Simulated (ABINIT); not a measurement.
**MoSe2 (P6_3/mmc): changed settings of a GW run in ABINIT**

What do changed inputs do to GW on MoSe2 (P6_3/mmc)?

Calculated with ABINIT 10.8.3; PBE and many-body steps on it, plane waves.

The database entry behind the starting cell has ideal inner coordinates that were not refined, so it need not match the best structure at ambient conditions.

## 1. The structure

Symmetry: P6_3/mmc, No. 194, hexagonal system. Conventional cell: a = 3.288 Å, b = 3.288 Å, c = 12.900 Å, α = 90.00°, β = 90.00°, γ = 120.00°. Mo has 6 Se at 2.49 Å nearest. Nearest to Se lie 3 Mo at 2.49 Å. Farther neighbours and most contacts between anions are not listed.

The cell and positions come from the Crystallography Open Database and are kept as given unless a step says otherwise.

## 2. Screening, 3×3×1 mesh, 120 bands, screening to 108.8 eV

This step: ABINIT 10.8.3; RPA screening on PBE, plane waves, norm-conserving pseudopotentials.

The RPA dielectric matrix is built and inverted for each q.

run.abi reads:

```
acell 3*1.0 Angstrom
rprim 
  3.287999999975 0.000000000006 0.000000000000
  -1.643999999993 2.847491527619 0.000000000000
  0.000000000000 0.000000000000 12.900000000000
ntypat 2
znucl 42 34
natom 6
typat 1 1 2 2 2 2
xred 
  0.333333333333 0.666666666667 0.250000000000
  0.666666666667 0.333333333333 0.750000000000
  0.333333333333 0.666666666667 0.625000000000
  0.666666666667 0.333333333333 0.125000000000
  0.333333333333 0.666666666667 0.875000000000
  0.666666666667 0.333333333333 0.375000000000
pp_dirpath "pseudos"
pseudos "Mo.upf, Se.upf"
ecut 39
ngkpt 3 3 1
nshiftk 1
shiftk 0 0 0
kptopt 1
chksymbreak 0
istwfk *1
occopt 1
irdwfk 1
optdriver 3
nband 120
ecuteps 4
inclvkb 2
awtr 1
symchi 1
indata_prefix "in"
outdata_prefix "out"
tmpdata_prefix "tmp"
```

Launch:

```bash
$ OMP_NUM_THREADS=1 mpirun -n 8 abinit run.abi > log
```

The log of the run:

```text
.Version 10.8.3 of ABINIT. v10.8.2 released Aug 2026.

 Symmetries : space group P6_3/m m c (#194); Bravais hP (primitive hexag.)
[... echo of the input left out ...]
== DATASET  1 ==================================================================
-   mpi_nproc: 8, omp_nthreads: 1 (-1 if OMP is not activated)

--- !DatasetInfo
iteration_state: {dtset: 1, }
dimensions: {natom: 6, nkpt: 3, mband: 120, nsppol: 1, nspinor: 1, nspden: 1, mpw: 9531, }
cutoff_energies: {ecut:  39.0, pawecutdg:  -1.0, }
electrons: {nelect:   9.20000000E+01, charge:   0.00000000E+00, occopt:   1.00000000E+00, tsmear:   1.00000000E-02, }

 SCREENING: Calculation of the susceptibility and dielectric matrices

 Based on a program developped by R.W. Godby, V. Olevano, G. Onida, and L. Reining.
 Incorporated in ABINIT by V. Olevano, G.-M. Rignanese, and M. Torrent.
.Using double precision arithmetic ; gwpc =  8

[... cell and pseudopotentials left out ...]
--------------------------------------------------------------------------------

 ==== K-mesh for the wavefunctions ====
 Number of points in the irreducible wedge :     3
[... list of points left out ...]
 Together with 24 symmetry operations and time-reversal symmetry
 yields     9 points in the full Brillouin Zone.

 ==== Q-mesh for the screening function ====
 Number of points in the irreducible wedge :     3
[... list of points left out ...]
 Together with 24 symmetry operations and time-reversal symmetry
 yields     9 points in the full Brillouin Zone.

 setmesh: FFT mesh size selected  =    20x   20x   96
          total number of points  =        38400

 vcoul_init : cutoff-mode = AUXILIARY_FUNCTION
 q-points for optical limit:   1
     1)      0.000010    0.000020    0.000030

- screening: taking advantage of time-reversal symmetry
- Maximum band index for partially occupied states nbvw = 46
- Remaining bands to be divided among processors   nbcw = 74
- Number of bands treated by each node ~9

 Number of electrons calculated from density =   92.0000; Expected =   92.0000
 average of density, n =  0.112877
 r_s =    1.2836
 omega_plasma =   32.4085 [eV]

 calculating chi0 at frequencies [eV] :
  1    0.000000E+00    0.000000E+00
  2    0.000000E+00    3.240852E+01

--------------------------------------------------------------------------------
  q-point number  1        q = ( 0.000000, 0.000000, 0.000000) [r.l.u.]
--------------------------------------------------------------------------------
[... chi0 elements left out ...]
 For q-point:  0.000010 0.000020 0.000030
  dielectric constant =  18.6466
  dielectric constant without local fields =  20.9987

  Average fulfillment of the sum rule on Im[epsilon] for q-point    1 :     47.45  [%]
[... wings left out ...]
  q-point number  2        q = ( 0.333333, 0.000000, 0.000000) [r.l.u.]
--------------------------------------------------------------------------------
[... chi0 elements left out ...]
  Average fulfillment of the sum rule on Im[epsilon] for q-point    2 :     44.06  [%]

 [... 1 further q-points ...]
```

Elapsed: 21 s, on 8 MPI ranks of Arm Neoverse V1, shared host; peak memory 2.1 GiB.

This step gave:

```yaml
eps_infinity_with_local_fields_on_this_mesh_along_the_program_s_q_direction: 18.65
the_same_without_local_fields: 21.00
plasma_frequency: 32.41 eV
plane_waves_in_the_screening_matrix: 303
```

Local fields lower ε∞ by 11 %. On a Γ-centred mesh this coarse the value itself is usually too large, while a short band sum pulls it down.

## 3. Base

The self-energy is evaluated for the states that the input lists, and the levels follow from it, in one-shot runs by the linearised quasiparticle equation.

This step: G0W0 on PBE, plane waves, norm-conserving pseudopotentials.

Changes to run.abi since step 2:

```diff
@@ -27,8 +27,17 @@
 irdwfk 1
-optdriver 3
+optdriver 4
 nband 120
+gwcalctyp 0
+ecutsigx 39
+symsigma 1
+nkptgw 2
+kptgw 
+  0.0000000000 0.0000000000 0.0000000000
+  0.3333333333 0.3333333333 0.0000000000
+bdgw 
+  45 48
+  45 48
 ecuteps 4
-inclvkb 2
-awtr 1
-symchi 1
+irdscr 1
+ppmodel 1
 indata_prefix "in"
```

The log of the run:

```text
.Version 10.8.3 of ABINIT. v10.8.2 released Aug 2026.

 Symmetries : space group P6_3/m m c (#194); Bravais hP (primitive hexag.)
[... echo of the input left out ...]
== DATASET  1 ==================================================================
-   mpi_nproc: 8, omp_nthreads: 1 (-1 if OMP is not activated)

--- !DatasetInfo
iteration_state: {dtset: 1, }
dimensions: {natom: 6, nkpt: 3, mband: 120, nsppol: 1, nspinor: 1, nspden: 1, mpw: 9531, }
cutoff_energies: {ecut:  39.0, pawecutdg:  -1.0, }
electrons: {nelect:   9.20000000E+01, charge:   0.00000000E+00, occopt:   1.00000000E+00, tsmear:   1.00000000E-02, }

 SIGMA: Calculation of the GW corrections

 Based on a program developped by R.W. Godby, V. Olevano, G. Onida, and L. Reining.
 Incorporated in ABINIT by V. Olevano, G.-M. Rignanese, and M. Torrent.
.Using double precision arithmetic ; gwpc =  8

[... cell and pseudopotentials left out ...]
--------------------------------------------------------------------------------

 ==== K-mesh for the wavefunctions ====
 Number of points in the irreducible wedge :     3
[... list of points left out ...]
 Together with 24 symmetry operations and time-reversal symmetry
 yields     9 points in the full Brillouin Zone.

 ==== Q-mesh for screening function ====
 Number of points in the irreducible wedge :     3
[... list of points left out ...]
 Together with 24 symmetry operations and time-reversal symmetry
 yields     9 points in the full Brillouin Zone.

 vcoul_init : cutoff-mode = AUXILIARY_FUNCTION
 q-points for optical limit:   1
     1)      0.000010    0.000020    0.000030
 setmesh: FFT mesh size selected  =    32x   32x  144
          total number of points  =       147456

 Number of electrons calculated from density =   92.0000; Expected =   92.0000
 average of density, n =  0.112877
 r_s =    1.2836
 omega_plasma =   32.4085 [eV]

 === KS Band Gaps ===
  >>>> For spin  1
   Minimum direct gap =   1.3759 [eV], located at k-point      :   0.3333  0.3333  0.0000
   Fundamental gap    =   0.8834 [eV], Top of valence bands at :   0.0000  0.0000  0.0000
                                       Bottom of conduction at :   0.3333  0.3333  0.0000
 SIGMA fundamental parameters:
 PLASMON POLE MODEL  1
 number of plane-waves for SigmaX                 9531
 number of plane-waves for SigmaC and W            303
 number of plane-waves for wavefunctions          9531
 number of bands                                   120
 number of independent spin polarizations            1
 number of spinorial components                      1
 number of k-points in IBZ                           3
 number of q-points in IBZ                           3
 number of symmetry operations                      24
 number of k-points in BZ                            9
 number of q-points in BZ                            9
 number of frequencies for dSigma/dE                 9
 frequency step for dSigma/dE [eV]                0.25
 number of omega for Sigma on real axis              0
 max omega for Sigma on real axis  [eV]           0.00
 zcut for avoiding poles [eV]                     0.10

 EPSILON^-1 parameters (SCR file):
 dimension of the eps^-1 matrix on file            303
 dimension of the eps^-1 matrix used               303
 number of plane-waves for wavefunctions          9531
 number of bands                                   120
 number of q-points in IBZ                           3
 number of frequencies                               2
 number of real frequencies                          1
 number of imag frequencies                          1

 matrix elements of self-energy operator (all in [eV])

 Perturbative Calculation

--- !SelfEnergy_ee
iteration_state: {dtset: 1, }
kpoint     : [   0.000,    0.000,    0.000, ]
spin       : 1
KS_gap     :    2.404
QP_gap     :    2.526
Delta_QP_KS:    0.122
data: !SigmaeeData |
     Band     E0 <VxcDFT>   SigX SigC(E0)      Z dSigC/dE  Sig(E)    E-E0       E
       45   7.224 -14.273 -17.960   2.795   0.800  -0.250 -14.987  -0.714   6.511
       46   8.099 -16.731 -17.948   1.600   0.785  -0.275 -16.431   0.301   8.399
       47  10.503 -15.998 -12.335  -3.131   0.794  -0.259 -15.575   0.422  10.925
       48  10.503 -15.998 -12.335  -3.131   0.794  -0.259 -15.575   0.422  10.925

--- !SelfEnergy_ee
iteration_state: {dtset: 1, }
kpoint     : [   0.333,    0.333,    0.000, ]
spin       : 1
KS_gap     :    1.376
QP_gap     :    2.067
Delta_QP_KS:    0.692
data: !SigmaeeData |
     Band     E0 <VxcDFT>   SigX SigC(E0)      Z dSigC/dE  Sig(E)    E-E0       E
       45   7.434 -16.193 -17.607   1.878   0.782  -0.278 -15.830   0.363   7.797
       46   7.606 -16.671 -18.081   1.898   0.782  -0.279 -16.289   0.382   7.988
       47   8.982 -17.492 -12.803  -3.311   0.778  -0.285 -16.419   1.073  10.056
       48   8.982 -17.492 -12.803  -3.311   0.778  -0.285 -16.419   1.073  10.056

== END DATASET(S) ==============================================================
================================================================================

 -outvars: echo values of variables after computation  --------
           etotal      0.0000000000E+00
            nband         120
             nkpt           3
          spgroup         194
 [... the other variables as echoed above ...]

 Calculation completed.
```

Run time: 7.8 s. Hardware: 8 MPI ranks; peak memory 1.7 GiB; 62 s of CPU time.

This step gave:

| Property | Result |
| --- | --- |
| G0W0 gap on the points computed | 1.657 eV |
| starting gap on the mesh | 0.8833 eV |
| k of the valence top | 0, 0, 0 |
| k of the conduction bottom | 0.3333, 0.3333, 0 |
| Z at the valence top | 0.785 |
| Z at the conduction bottom | 0.778 |
| least direct G0W0 gap on the computed points | 2.068 eV |

The gap on the mesh goes from 0.88 eV to 1.66 eV, a correction of +0.77 eV.

## 4. No symmetry in the self-energy

Changes to run.abi since step 3:

```diff
@@ -31,3 +31,3 @@
 ecutsigx 39
-symsigma 1
+symsigma 0
 nkptgw 2
```

The log of the run:

```text
.Version 10.8.3 of ABINIT. v10.8.2 released Aug 2026.

 Symmetries : space group P6_3/m m c (#194); Bravais hP (primitive hexag.)
[... echo of the input left out ...]
== DATASET  1 ==================================================================
-   mpi_nproc: 8, omp_nthreads: 1 (-1 if OMP is not activated)

--- !DatasetInfo
iteration_state: {dtset: 1, }
dimensions: {natom: 6, nkpt: 3, mband: 120, nsppol: 1, nspinor: 1, nspden: 1, mpw: 9531, }
cutoff_energies: {ecut:  39.0, pawecutdg:  -1.0, }
electrons: {nelect:   9.20000000E+01, charge:   0.00000000E+00, occopt:   1.00000000E+00, tsmear:   1.00000000E-02, }

 SIGMA: Calculation of the GW corrections

 Based on a program developped by R.W. Godby, V. Olevano, G. Onida, and L. Reining.
 Incorporated in ABINIT by V. Olevano, G.-M. Rignanese, and M. Torrent.
.Using double precision arithmetic ; gwpc =  8

[... cell and pseudopotentials left out ...]
--------------------------------------------------------------------------------

 ==== K-mesh for the wavefunctions ====
 Number of points in the irreducible wedge :     3
[... list of points left out ...]
 Together with 24 symmetry operations and time-reversal symmetry
 yields     9 points in the full Brillouin Zone.

 ==== Q-mesh for screening function ====
 Number of points in the irreducible wedge :     3
[... list of points left out ...]
 Together with 24 symmetry operations and time-reversal symmetry
 yields     9 points in the full Brillouin Zone.

 vcoul_init : cutoff-mode = AUXILIARY_FUNCTION
 q-points for optical limit:   1
     1)      0.000010    0.000020    0.000030
 setmesh: FFT mesh size selected  =    32x   32x  144
          total number of points  =       147456

 Number of electrons calculated from density =   92.0000; Expected =   92.0000
[...]
number of omega for Sigma on real axis              0
 max omega for Sigma on real axis  [eV]           0.00
 zcut for avoiding poles [eV]                     0.10

 EPSILON^-1 parameters (SCR file):
 dimension of the eps^-1 matrix on file            303
 dimension of the eps^-1 matrix used               303
 number of plane-waves for wavefunctions          9531
 number of bands                                   120
 number of q-points in IBZ                           3
 number of frequencies                               2
 number of real frequencies                          1
 number of imag frequencies                          1

 matrix elements of self-energy operator (all in [eV])

 Perturbative Calculation

--- !SelfEnergy_ee
iteration_state: {dtset: 1, }
kpoint     : [   0.000,    0.000,    0.000, ]
spin       : 1
KS_gap     :    2.404
QP_gap     :    2.525
Delta_QP_KS:    0.121
data: !SigmaeeData |
     Band     E0 <VxcDFT>   SigX SigC(E0)      Z dSigC/dE  Sig(E)    E-E0       E
       45   7.224 -14.273 -17.960   2.795   0.800  -0.250 -14.987  -0.714   6.511
       46   8.099 -16.731 -17.948   1.600   0.785  -0.275 -16.431   0.301   8.399
       47  10.503 -15.998 -12.335  -3.132   0.794  -0.259 -15.577   0.421  10.924
[...]
--- !SelfEnergy_ee
iteration_state: {dtset: 1, }
kpoint     : [   0.333,    0.333,    0.000, ]
spin       : 1
KS_gap     :    1.376
QP_gap     :    2.068
Delta_QP_KS:    0.692
data: !SigmaeeData |
     Band     E0 <VxcDFT>   SigX SigC(E0)      Z dSigC/dE  Sig(E)    E-E0       E
[...]
47   8.982 -17.492 -12.803  -3.310   0.778  -0.285 -16.419   1.073  10.056
       48   8.982 -17.492 -12.803  -3.311   0.778  -0.285 -16.419   1.073  10.056

== END DATASET(S) ==============================================================
================================================================================

 -outvars: echo values of variables after computation  --------
           etotal      0.0000000000E+00
            nband         120
             nkpt           3
          spgroup         194
 [... the other variables as echoed above ...]

 Calculation completed.
```

Elapsed: 11 s, on 8 MPI ranks; peak memory 1.7 GiB.

Numbers from this step:

```yaml
g0w0_gap_on_the_points_computed: 1.657 eV
starting_gap_on_the_mesh: 0.8833 eV
k_of_the_valence_top: 0, 0, 0
k_of_the_conduction_bottom: 0.3333, 0.3333, 0
z_at_the_valence_top: 0.785
z_at_the_conduction_bottom: 0.778
least_direct_g0w0_gap_on_the_computed_points: 2.068 eV
```

Against G0W0 in ABINIT (3×3×1 mesh, 120 bands, screening to 108.8 eV, Godby-Needs plasmon pole), the gap moves by +0.000 eV.

## 5. Broadening of the poles

Changes to run.abi since step 4:

```diff
@@ -31,3 +31,3 @@
 ecutsigx 39
-symsigma 0
+symsigma 1
 nkptgw 2
@@ -42,2 +42,3 @@
 ppmodel 1
+zcut 1.0 eV
 indata_prefix "in"
```

The log of the run:

```text
.Version 10.8.3 of ABINIT. v10.8.2 released Aug 2026.

 Symmetries : space group P6_3/m m c (#194); Bravais hP (primitive hexag.)
[... echo of the input left out ...]
== DATASET  1 ==================================================================
-   mpi_nproc: 8, omp_nthreads: 1 (-1 if OMP is not activated)

--- !DatasetInfo
iteration_state: {dtset: 1, }
dimensions: {natom: 6, nkpt: 3, mband: 120, nsppol: 1, nspinor: 1, nspden: 1, mpw: 9531, }
cutoff_energies: {ecut:  39.0, pawecutdg:  -1.0, }
[...]
Band     E0 <VxcDFT>   SigX SigC(E0)      Z dSigC/dE  Sig(E)    E-E0       E
[...]
47   8.982 -17.492 -12.803  -3.310   0.779  -0.284 -16.419   1.074  10.056
       48   8.982 -17.492 -12.803  -3.310   0.779  -0.284 -16.419   1.074  10.056

== END DATASET(S) ==============================================================
================================================================================

 -outvars: echo values of variables after computation  --------
           etotal      0.0000000000E+00
            nband         120
             nkpt           3
          spgroup         194
 [... the other variables as echoed above ...]

 Calculation completed.
```

The job ended after 8.1 s (8 MPI ranks; peak memory 1.7 GiB).

Numbers from this step:

* G0W0 gap on the points computed: 1.657 eV
* starting gap on the mesh: 0.8833 eV
* k of the valence top: 0, 0, 0
* k of the conduction bottom: 0.3333, 0.3333, 0
* least direct G0W0 gap on the computed points: 2.068 eV

Against G0W0 in ABINIT (3×3×1 mesh, 120 bands, screening to 108.8 eV, Godby-Needs plasmon pole), the gap moves by +0.000 eV.

[end of part 1 of 2]

[Paths, hosts, dates, memory and timing lines, banners, echoed tables and standing remarks are left out of the program output.]

[Logs are printed without paths, hosts, clocks, repeated set-up lines and the standing remarks that a program may print on its own settings, such as how far it seeks lower states.]

[Runs of the session that timed out or met a known fault of the program may be left out.]

[Hosts, paths, dates, database ids (printed as entryN), source tags and the programs' standing remarks are cut or masked in the printed files.]

[G0W0 gaps are taken among the corrected bands and points alone; a level outside them can change the order at an edge.]

[Where the unnamed code stands beside ABINIT at settings called matched, ABINIT's density can come from a denser mesh and the files from another edition; pairs whose starting gaps differed by over 0.03 eV were left out, so agreement reads better than it is.]
